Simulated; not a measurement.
# Bands by layer and vacuum level of monolayer CuSi2P3, part 3 of 3

How far below the vacuum do the levels of monolayer CuSi2P3 lie, and where along the normal do they sit?

DFT, PBEsol, plane-wave PAW, default files, scalar-relativistic (the session's first sound run).

So far, work function, upper face (eV): step 3 (relaxation) 4.45.

### 4. Layer-resolved bands, DOS and potential (continued)

Maxima picked by a test of local sharpness, so broad peaks and shoulders can be missing; peaks within 0.45 eV of a curve's cut are left out. Valence peaks, by row:

```csv
photon energy (eV),binding energy (eV),height (% of the maximum within 13 eV),main shell,its share (%)
21.2,7.8,21.5,P 3p,63.43
21.2,4.1,100,Cu 3d,49.48
21.2,2.8,84.38,Cu 3d,58.18
100,11.3,9.418,P 3s,64.64
100,7.7,8.984,Cu 3d,29.45
100,3.8,97.53,Cu 3d,89.32
100,2.9,100,Cu 3d,92.04
1487,11.25,46.15,P 3s,85.3
1487,7.85,26.77,Si 3s,40.37
1487,3.75,100,Cu 3d,83.6
1487,2.95,90.15,Cu 3d,82.98
2150,11.25,75.57,P 3s,87.06
2150,7.85,40.91,Si 3s,43.72
2150,3.75,100,Cu 3d,78.22
2150,2.95,90.66,Cu 3d,76.42
8048,11.25,100,P 3s,88.78
8048,7.9,48.09,Si 3s,48.73
8048,4.3,30.76,P 3s,32.09
8048,2.6,33.63,P 3s,40.84
8048,0.2,5.68,P 3s,46.5
```

From the Fermi level. Planar mean, electrostatic potential against z:

```csv
z (Å),"planar mean, electrostatic potential (eV)"
0.0,4.65
0.5,4.73
1.0,4.80
1.5,4.82
2.0,4.82
2.5,4.82
3.0,4.82
3.5,4.82
4.0,4.81
4.5,4.81
5.0,4.79
5.5,4.71
6.0,4.36
6.5,2.91
7.0,-2.79
7.5,-10.5
8.0,-12.4
8.5,-10.4
9.0,-4.80
9.5,0.698
10.0,-0.895
10.5,-8.98
11.0,-13.3
11.5,-10.4
12.0,-4.69
12.5,-1.20
13.0,-7.09
13.5,-14.5
14.0,-12.2
14.5,-3.39
15.0,2.37
15.5,4.01
16.0,4.37
16.5,4.46
17.0,4.47
17.5,4.48
18.0,4.48
18.5,4.48
19.0,4.48
19.5,4.48
20.0,4.48
20.5,4.48
21.0,4.54
21.5,4.61
```

Shapes are the site's partial DOS without matrix elements, which overweights lines from ligand s bands. Intensity against emission energy less the core level's binding energy, zero at the Fermi level; read off at these points; 7 of 11 lines; values in % of the unpolarised maximum:

```csv
emission energy less the core level's binding energy (eV),P K-beta,"P K-beta, E along x","P K-beta, E along y","P K-beta, E along z","P L2,3",Cu L-alpha,Si K-beta
-16.00,0.888,0.849,0.892,0.924,2.08,0.309,2.02
-15.50,1.08,1.02,1.08,1.15,2.96,0.343,2.61
-15.00,1.41,1.28,1.40,1.56,4.78,0.388,3.61
-14.50,2.02,1.75,1.98,2.34,9.70,0.449,5.51
-14.00,3.06,2.60,2.94,3.63,19.6,0.540,8.96
-13.50,4.38,3.81,4.06,5.28,30.7,0.673,14.2
-13.00,5.75,5.18,5.28,6.81,45.0,0.867,21.3
-12.50,6.67,6.30,6.22,7.49,61.0,1.12,29.9
-12.00,6.74,6.59,6.39,7.23,77.1,1.39,39.4
-11.50,6.03,5.96,5.80,6.34,94.1,1.66,48.2
-11.00,5.16,5.13,5.04,5.31,92.1,1.70,46.2
-10.50,4.76,4.93,4.87,4.48,40.9,1.50,28.2
-10.00,5.56,6.11,5.92,4.64,14.3,1.48,15.5
-9.50,8.47,9.90,9.17,6.34,8.21,1.72,12.3
-9.00,15.7,19.0,17.4,10.8,9.10,2.27,15.5
-8.50,26.0,30.3,29.9,17.9,16.4,3.17,23.0
-8.00,32.1,33.6,37.5,25.1,23.0,4.34,28.8
-7.50,32.4,30.1,36.8,30.3,22.6,5.53,30.8
-7.00,31.1,28.0,37.2,28.1,14.8,6.96,30.4
-6.50,37.4,36.3,46.5,29.3,11.2,10.2,37.9
-6.00,52.9,57.8,62.5,38.2,10.3,16.6,58.3
-5.50,72.0,77.7,81.6,56.6,9.97,28.5,83.5
-5.00,88.7,93.6,97.8,74.7,10.7,49.3,98.6
-4.50,98.8,106,107,83.3,11.2,76.9,99.7
-4.28,100.0,108,107,85.5,11.0,87.6,99.3
-4.00,97.5,105,102,86.0,10.4,96.8,98.6
-3.50,88.1,94.4,87.8,81.9,11.3,98.2,90.3
-3.00,84.3,87.3,76.0,89.5,12.8,88.1,75.5
-2.50,93.1,78.1,71.1,130,16.3,66.8,64.4
-2.00,99.1,61.5,67.2,169,15.3,41.6,48.6
-1.50,86.7,55.2,70.4,134,10.7,26.9,30.9
-1.00,58.0,53.9,55.4,64.8,6.35,17.0,18.4
-0.50,34.6,50.8,25.2,27.5,2.90,10.2,12.2
0.00,19.6,32.6,11.6,13.8,2.14,6.25,8.75
0.50,8.82,12.0,6.23,7.92,0.463,3.57,4.43
1.00,5.15,5.94,4.11,5.31,0.324,2.43,2.85
```

Sums over each group's atoms; left-over states aren't shared out by site. Site centres, by row:

```csv
group,element,shell,occupied states,centre of occupied part (eV),centre up to the window's top (eV)
layer 1,P,3s,3.051,-9.832,-8.947
layer 1,P,3p,7.556,-4.014,-3.188
layer 1,Cu,4s,0.7055,-6.602,-5.725
layer 1,Cu,3d,9.719,-3.283,-3.222
layer 1,Si,3s,1.244,-8.926,-6.647
layer 1,Si,3p,2.561,-5.829,-3.861
layer 2,Cu,4s,0.6694,-7.809,-5.846
layer 2,Cu,3d,9.657,-4.054,-3.936
layer 2,Si,3s,1.184,-9.315,-6.851
layer 2,Si,3p,2.512,-6.254,-4.247
layer 3,P,3s,2.963,-10.19,-8.875
layer 3,P,3p,7.569,-4.469,-3.637
other layers,Si,3s,2.389,-9.541,-6.594
other layers,Si,3p,4.939,-6.149,-3.828
other layers,P,3s,3.092,-9.826,-8.5
other layers,P,3p,7.18,-4.067,-2.935
```

Shapes are the site's partial DOS without matrix elements, which overweights lines from ligand s bands. Emission peaks, by row:

```csv
line,energy (eV),height (%)
P K-beta,-7.75,32.97
P K-beta,-4.3,100
P K-beta,-2,99.25
"P K-beta, E along x",-8.1,33.76
"P K-beta, E along x",-4.3,107.8
"P K-beta, E along y",-7.85,38.08
"P K-beta, E along y",-4.45,107.4
"P K-beta, E along y",-1.45,70.48
"P K-beta, E along z",-7.45,30.42
"P K-beta, E along z",-4.1,86.25
"P K-beta, E along z",-1.95,169.9
"P L2,3",-11.25,100
"P L2,3",-7.75,24.14
"P L2,3",-2.35,16.77
Cu L-alpha,-3.7,100
Si K-beta,-11.3,49.74
Si K-beta,-7.55,30.87
Si K-beta,-4.75,100
"Si K-beta, E along x",-11.25,48.24
"Si K-beta, E along x",-4.9,97.04
"Si K-beta, E along x",-3.65,100.8
"Si K-beta, E along y",-11.3,52.49
"Si K-beta, E along y",-7.95,31.69
"Si K-beta, E along y",-4.35,100.4
"Si K-beta, E along z",-11.3,48.61
"Si K-beta, E along z",-7.45,38.41
"Si K-beta, E along z",-4.85,106.7
"Si L2,3",-12.4,68.92
"Si L2,3",-8.2,100
"Si L2,3",-5.3,17.12
```

Recipe: projected DOS times atomic cross section and asymmetry factor (linear light, 0° from the polarisation), occupied states only, Fermi edge at 77 K, a Lorentzian width of 0.05 eV growing by 0.05 eV per eV of binding energy, and a resolution of 0.35 eV. Each atom is damped by exp[−depth/(λ cos θ)], θ = 45° from the normal, λ from the universal curve. Curves are cut 10 eV under the photon energy, above any shell that the free atom's threshold puts out of reach, or at the lower edge of the window: 11.2 eV at 21.2 eV, 16.1 eV at 100 eV, 16.1 eV at 1486.7 eV, 16.1 eV at 2150 eV and 16.1 eV at 8047.8 eV. A star in tables and legends marks shells that hold the states left over by the projection (1.4 % of the filled ones), a stand-in for orbitals that the files don't project on. Matrix elements of the solid and inelastic losses aren't modelled, nor non-dipole terms, which matter above 3 keV.

How the area divides among the shells (%):

```csv
shell,21.2 eV,100 eV,1486.7 eV,2150 eV,8047.8 eV
P 3s,2.2,6.0,27.9,37.3,61.2
P 3p,53.7,13.1,10.1,8.9,3.1
Cu 4s,0.2,0.2,1.8,2.7,7.0
Cu 3d,36.0,75.0,47.3,35.2,6.3
Si 3s,2.5,2.1,10.3,13.7,21.5
Si 3p,4.8,3.5,2.4,2.0,0.7
```

Cross sections used, in Mb an electron:

```csv
shell,21.2 eV,100 eV,1486.7 eV,2150 eV,8047.8 eV
P 3s,0.075,0.097,7.5e-4,3.2e-4,1.1e-5
P 3p,0.40,0.10,1.6e-4,4.9e-5,4.8e-7
Cu 4s,0.027,0.018,2.8e-4,1.4e-4,7.6e-6
Cu 3d,0.80,0.72,8.0e-4,2.1e-4,1.0e-6
Si 3s,0.13,0.076,5.3e-4,2.3e-4,7.1e-6
Si 3p,0.15,0.070,8.8e-5,2.7e-5,2.4e-7
```

Regions along c: top from 12.2 to 18.2 Å, middle from 10.2 to 11.5 Å, bottom from 3.5 to 9.5 Å.

States with weight above 0.08 nearest the zero at X of the zone, within the window kept, -8.0 to 3.0 eV (levels that the program groups as degenerate share a row):

```csv
E (eV),"weight, total","weight, top","weight, middle","weight, bottom"
-2.39,1.00,0.42,0.06,0.41
-2.21,1.00,0.47,0.07,0.30
-1.94,1.00,0.34,0.09,0.49
-1.89,1.00,0.65,0.12,0.09
-1.53,1.00,0.36,0.18,0.33
0.16,1.00,0.43,0.18,0.15
1.73,1.00,0.27,0.12,0.40
2.00,1.00,0.20,0.11,0.51
2.36,1.00,0.22,0.08,0.53
2.52,1.00,0.20,0.15,0.51
```

States with weight above 0.08 nearest the zero at Γ of the zone, within the window kept, -8.0 to 3.0 eV (levels that the program groups as degenerate share a row):

```csv
E (eV),"weight, total","weight, top","weight, middle","weight, bottom"
-1.68,1.00,0.20,0.14,0.47
-1.17,1.00,0.75,0.11,0.04
-0.97,1.00,0.22,0.42,0.10
-0.09,1.00,0.11,0.50,0.11
0.23,1.00,0.10,0.21,0.53
0.42,1.00,0.85,0.06,0.02
0.74,1.00,0.26,0.10,0.54
0.75,1.00,0.33,0.12,0.42
0.89,1.00,0.49,0.06,0.37
1.36,1.00,0.39,0.24,0.25
```

States with weight above 0.08 nearest the zero at Y of the zone, within the window kept, -8.0 to 3.0 eV (levels that the program groups as degenerate share a row):

```csv
E (eV),"weight, total","weight, top","weight, middle","weight, bottom"
-2.35,1.00,0.57,0.13,0.18
-1.88,1.00,0.21,0.11,0.48
-1.38,1.00,0.36,0.15,0.29
-0.42,1.00,0.18,0.48,0.07
-0.12,1.00,0.86,0.08,0.02
0.58,1.00,0.14,0.28,0.42
0.68,1.00,0.34,0.15,0.33
0.99,1.00,0.84,0.04,0.06
1.18,1.00,0.15,0.18,0.57
1.37,1.00,0.31,0.08,0.53
```

States with weight above 0.08 nearest the zero at S of the zone, within the window kept, -8.0 to 3.0 eV (levels that the program groups as degenerate share a row):

```csv
E (eV),"weight, total","weight, top","weight, middle","weight, bottom"
-1.89,1.00,0.37,0.10,0.45
-1.53,1.00,0.38,0.21,0.23
-1.00,1.00,0.56,0.21,0.08
-0.33,1.00,0.35,0.23,0.11
0.16,1.00,0.03,0.05,0.87
0.19,1.00,0.06,0.05,0.84
1.17,1.00,0.26,0.17,0.38
1.32,1.00,0.33,0.15,0.37
1.88,1.00,0.42,0.27,0.14
1.93,1.00,0.42,0.35,0.10
```

The largest force component on a free atom is 0.092 eV/Å. The relaxation held a dispersion term that this run leaves out, so the two needn't agree; the term doesn't enter the levels. The work function differs by 0.03 eV from that of the relaxation's coarser mesh, a measure of the mesh error. At the Fermi level the DOS is 1.86 states/eV a cell, and on the broadened curves P 3p holds 45 % of the total there.

### 5. With LDA

This step: DFT, LDA, plane-wave PAW, default files, scalar-relativistic.

The run is repeated with LDA on the same cell, to see how much the levels hang on the functional.

The input, input.yaml:

```yaml
crystal:
  lattice:
    - [3.63834, 0.0, 0.0]
    - [0.0, 6.441671686, 0.0]
    - [0.0, 0.0, 21.731289717]
  atoms:
    - { symbol: P, position: [0.5, 0.5542220994, 0.6508200581] }
    - { symbol: Cu, position: [0.5, 0.8833909722, 0.6313128795] }
    - { symbol: P, position: [0.0, 0.0613446408, 0.6233002126] }
    - { symbol: Si, position: [0.0, 0.4025865786, 0.6106665738] }
    - { symbol: Cu, position: [0.5, 0.528590349, 0.5376588132] }
    - { symbol: Si, position: [0.0, 0.0208032015, 0.5219654226] }
    - { symbol: P, position: [0.0, 0.6886499256, 0.4961456025] }
    - { symbol: P, position: [0.5, 0.2109014027, 0.4918658179] }
    - { symbol: Si, position: [0.0, 0.7068567447, 0.3938804272] }
    - { symbol: Si, position: [0.5, 0.2061907834, 0.3889088129] }
    - { symbol: P, position: [0.5, 0.8708456121, 0.3492079463] }
    - { symbol: P, position: [0.0, 0.378326844, 0.3479652414] }
kpoints:
  mp_grid: { grid: [10, 6, 1] }
scf:
  occupations: { method: fermi_dirac, width: 0.05 }
  n_extra_bands: 11
hamiltonian:
  xc: lda
  pseudopotentials: { kind: paw }
output:
  forces: true
  write_potential: true
  volumetric_format: []
  eigenstates:
    kpoints:
      - [0.5, 0.0, 0.0]
      - [0.45833333, 0.0, 0.0]
      - [0.41666667, 0.0, 0.0]
      - [0.375, 0.0, 0.0]
      - [0.33333333, 0.0, 0.0]
      - [0.29166667, 0.0, 0.0]
      # [... 28 more points ...]
      - [0.5, 0.16666667, 0.0]
      - [0.5, 0.08333333, 0.0]
    e_range: [-8.0, 4.0]
    unfold:
      supercell_matrix: [[1, 0, 0], [0, 1, 0], [0, 0, 1]]
      layers:
        axis: 3
        edges: [0.161058, 0.437696, 0.469732, 0.530268, 0.562304, 0.838942]
efield:
  axis: 3
  dipole_correction: true
```

Launch:

```
dft run input.yaml --threads 4 --pin off --max-ram 8192MiB --backend cpu --events-out ev --progress --plain --runs-dir out
```

Numbers of over 12 decimals in the logs are rounded to 6 here.

Log:

```text
[...]
Crystal: 12 atoms, lattice volume = 509.316 Å³
Basis set: ecut = 420 eV, 9933 PW (Γ)
Bands: 53, of which v1, the nominal top of the filled ones, is band 42 counted from 1 (41 counted from 0)
Symmetry: 2 space group operations
[...]
k-points: 24 of 60 (time reversal used)
[...]
SCF iter   1: F=—  HF=-19902.544522 eV  |F-HF|=—  |Δ(HF+E_count)|=         —  Δρ=5.12e-3  dr2=2.50e-1  ethr=1.77e-3  p=0.016 e·Å  D=5.60e-3 V/Å  ΔV_dip=-0.12 eV  dr2_dipole=3.57e-2  V_vac-E_F(+/−)=4.87/5.00 eV  ⟨swp⟩=10.7  Hψ=7450  notcnv=0  defer=30
[...]
SCF iter  10: F=-19902.499275 eV  HF=-19902.499274 eV  |F-HF|=3.70e-7  |Δ(HF+E_count)|=   1.17e-6  Δρ=2.46e-6  dr2=3.35e-8  ethr=1.19e-10  p=0.042 e·Å  D=1.50e-2 V/Å  ΔV_dip=-0.33 eV  dr2_dipole=1.46e-9  V_vac-E_F(+/−)=4.66/4.99 eV  ⟨swp⟩=21.8  Hψ=11890  notcnv=0
SCF 1 converged in 10 iterations: F = -19902.499275 eV  dr2 = 3.35e-8
[...]
WARN: The output density's exchange-correlation potential varies sharply where the density is thin. Do not read a vacuum level from v_tot or v_xc, or from such a field of the output density. On a cell that repeats whose density bears no net charge and no dipole along the vacuum's axis use v_es (v_loc + v_h of the components); under efield.dipole_correction with no amplitude use v_es + v_field, which holds any externa [...]
SCF converged after 10 iterations
Free energy (F): -19902.499275 eV
[...]
Internal energy: -19902.483868 eV  (E = F + TS)
E sigma→0 (E₀):  -19902.491572 eV
Entropy (-TS):   -0.015406 eV (-1.284 meV/atom)
Fermi energy:    0.683948 eV
Dipole field:    D = 0.014928 V/Å  (p = 0.042018 e·Å, saw-weighted, corrected)
Work function:   Φ+ = 4.6648 eV   Φ− = 4.9892 eV
[...]
--- Forces (eV/Å), atoms counted from 1 ---
  atom   1  P     -0.00000000     0.13714866    -0.17813537
  atom   2  Cu     0.00000000    -0.01596979     0.05845299
  atom   3  P     -0.00000000    -0.10089406    -0.06767060
  atom   4  Si     0.00000000    -0.00257164     0.10080860
  atom   5  Cu    -0.00000000    -0.02186079     0.00338506
  atom   6  Si     0.00000000    -0.00297254     0.06327321
  atom   7  P     -0.00000000    -0.00808864     0.02207309
  atom   8  P     -0.00000000     0.02799311    -0.00378423
  atom   9  Si     0.00000000    -0.01074523    -0.04643923
  atom  10  Si     0.00000000     0.00533006    -0.04329069
  atom  11  P     -0.00000000     0.00328696     0.03425564
  atom  12  P     -0.00000000    -0.01065990     0.05715415
  max |Σ_I F_I| component: 8.26e-5 eV/Å
--- Band table (eV; the first three rows and the last of 24) ---
  k-point 0: bands = [... 38 lower, -0.4813, -0.2774, 0.6140, 0.9128, 1.1096, 1.3944, 1.4295, 1.5432, ... 7 higher]
  k-point 1: bands = [... 38 lower, -0.8232, -0.4432, 0.5065, 0.9645, 0.9846, 1.3830, 1.6068, 1.8161, ... 7 higher]
  k-point 2: bands = [... 38 lower, -1.1327, -0.6421, 0.3322, 0.7219, 1.0588, 1.5608, 1.6089, 1.8185, ... 7 higher]
  k-point 23: bands = [... 38 lower, -1.3700, -1.1959, -0.8305, -0.3047, 0.3503, 0.8423, 0.8690, 1.8433, ... 7 higher]
```

Run time: 50 s. Hardware: 4 threads of Arm Neoverse V2, shared host; peak memory 1.4 GiB.

Numbers from this step:

* free energy: -19902.4993 eV
* energy at zero smearing: -19902.4916 eV
* smearing term TS: 0.01541 eV
* Fermi energy: 0.6839 eV
* work function, upper face: 4.664 eV
* work function, lower face: 4.989 eV

A(k,E), total over k along the path and E. Zero: Fermi level.

Ten even steps from '0' (0.13 eV⁻¹) to '9' (7.94 eV⁻¹), each cell a mean:
```
5554334465554533432344755443222224445
5433333344444433322224434554333354455
3455555454333332000025432233333322533
1111222334322232222342133223333334311
0000011222454444554432122331122222000
0011110001245543333210000233321320000
1100000001233333322200000002233211111
0000000122211111122221000000112100000
0000012234333321111123322112222211000
2333344543333333222222334322223333332
5555445433345445433333334455444433355
4444665344666666667655566666666676544
5566555667665677899997666655444445655
7776777676554557777788876667777776677
8888877777789887655567889988999999988
7666556778887777766666566667777777777
6665555565555554456665444556655545666
4444444432111112223334565421111123344
3333332100000000122222112233332333333
0001111111111111122222331000011100000
0001111111111101211110113200000000000
1111111211111122233333332231000000011
```
Columns: k along the path (Å⁻¹) from 0 to 2.70 (not evenly spaced); rows upwards: E (eV) from -7.7 to 3.18.

Peaks of A(k,E) at the labelled points: for each region the eleven nearest the zero at most, each over 6 % of that point's highest, and the highest may be left out; weight and spread sum the levels within three half widths or 0.3 eV, so near peaks share levels. Peaks of the spectral function, the first 40 of 169 rows:

```csv
point,weight on,E (eV),A (1/eV),weight near the peak,rms spread of levels (eV)
X,total,-3.54,5.741,6,0.251
X,total,-3.38,5.724,5,0.241
X,total,-3.22,5.693,5,0.246
X,total,-2.22,4.311,4,0.211
X,total,-1.92,5.289,4,0.244
X,total,-1.54,3.077,3,0.183
X,total,0.16,2.309,1,0
X,total,1.76,3.029,2,0.139
X,total,2,3.386,3,0.258
X,total,2.46,4.644,4,0.199
X,total,2.82,5.608,4,0.209
X,top,-4.3,3.615,2.264,0.168
X,top,-3.86,2.729,1.988,0.219
X,top,-3.14,4.057,3.304,0.208
X,top,-2.22,2.112,1.866,0.211
X,top,-1.9,2.465,1.795,0.235
X,top,-1.54,1.211,1.276,0.169
X,top,0.16,0.985,0.432,0
X,top,1.74,0.767,0.465,0.137
X,top,2,0.748,0.686,0.264
X,top,2.46,1.029,1.035,0.196
X,top,2.82,1.625,1.029,0.185
X,middle,-4.46,1.363,1.109,0.222
X,middle,-4.28,1.35,1.173,0.244
X,middle,-3.84,1.446,1.163,0.238
X,middle,-1.9,0.559,0.459,0.249
X,middle,-1.52,0.479,0.385,0.192
X,middle,0.16,0.4,0.177,0
X,middle,1.76,0.355,0.225,0.138
X,middle,2,0.391,0.308,0.249
X,middle,2.5,0.618,0.573,0.185
X,middle,2.82,1.017,0.86,0.211
X,middle,3.08,1.013,0.718,0.136
X,bottom,-4.5,1,0.939,0.255
X,bottom,-3.84,0.594,0.517,0.277
X,bottom,-3.56,0.661,0.433,0.198
X,bottom,-2.36,1.284,1.207,0.208
X,bottom,-1.92,1.685,1.25,0.241
X,bottom,-1.54,0.989,0.998,0.193
X,bottom,0.16,0.38,0.149,0
```

From the Fermi level. Planar mean, electrostatic potential against z:

```csv
z (Å),"planar mean, electrostatic potential (eV)"
0,4.83
1,4.98
2,4.99
3,4.99
4,4.99
5,4.96
6,4.51
7,-2.68
8,-12.3
9,-4.72
10,-0.777
11,-13.3
12,-4.59
13,-7.02
14,-12.2
15,2.53
16,4.55
17,4.66
18,4.66
19,4.66
20,4.66
21,4.72
```

Levels are drawn here with a half width of 0.15 eV, so heights of A(k,E) don't compare between steps with other widths.

The two runs compared:

```csv
quantity,this run,base run,difference
"work function, upper face (eV)",4.6644,4.4803,0.184
"work function, lower face (eV)",4.9895,4.8157,0.174
```

The two runs differ clearly in the work function, upper face: 4.66 eV against 4.48 eV.

### 6. Results

```
work function                                                                 : 4.48 eV (other face 4.82 eV)
Cu 3d centre of the filled part above −10 eV, from the plotted curve, layer 1 : -3.22 eV
```

The Fermi level of monolayer CuSi2P3 lies 4.48 eV (other face 4.82 eV) below the vacuum. At 21.2 eV the valence spectrum has its highest listed peaks within 10.8 eV at 2.8 eV (Cu 3d) and 4.1 eV (mixed, Cu 3d leading). At 1486.7 eV the valence spectrum has its highest listed peaks within 15.7 eV at 3.0 eV (Cu 3d), 3.8 eV (Cu 3d), 7.8 eV (mixed, Si 3s leading) and 11.2 eV (P 3s). The shell named is the one with most of the intensity, cross sections included, not always the one with most states there. In the main run, from 1486.7 eV towards hard X-rays the P 3s share grows by 33 points, as its cross section falls more slowly with photon energy than those of the shells it gains on. With LDA, the work function moves from 4.48 to 4.66 eV. The structure comes from a computed Materials Project entry, not from a measurement. The in-plane lattice is the parent's, not this functional's own.

[Logs are printed without paths, hosts, clocks, repeated set-up lines and the standing remarks that a program may print on its own settings, such as how far it seeks lower states.]

[Hosts, paths, dates, database ids (printed as entryN), source tags and the programs' standing remarks are cut or masked in the printed files.]

[Maps of the electrostatic potential energy from the program leave out the sawtooth potential of an applied field or a dipole correction, so their vacuum need not be flat; work functions include it.]
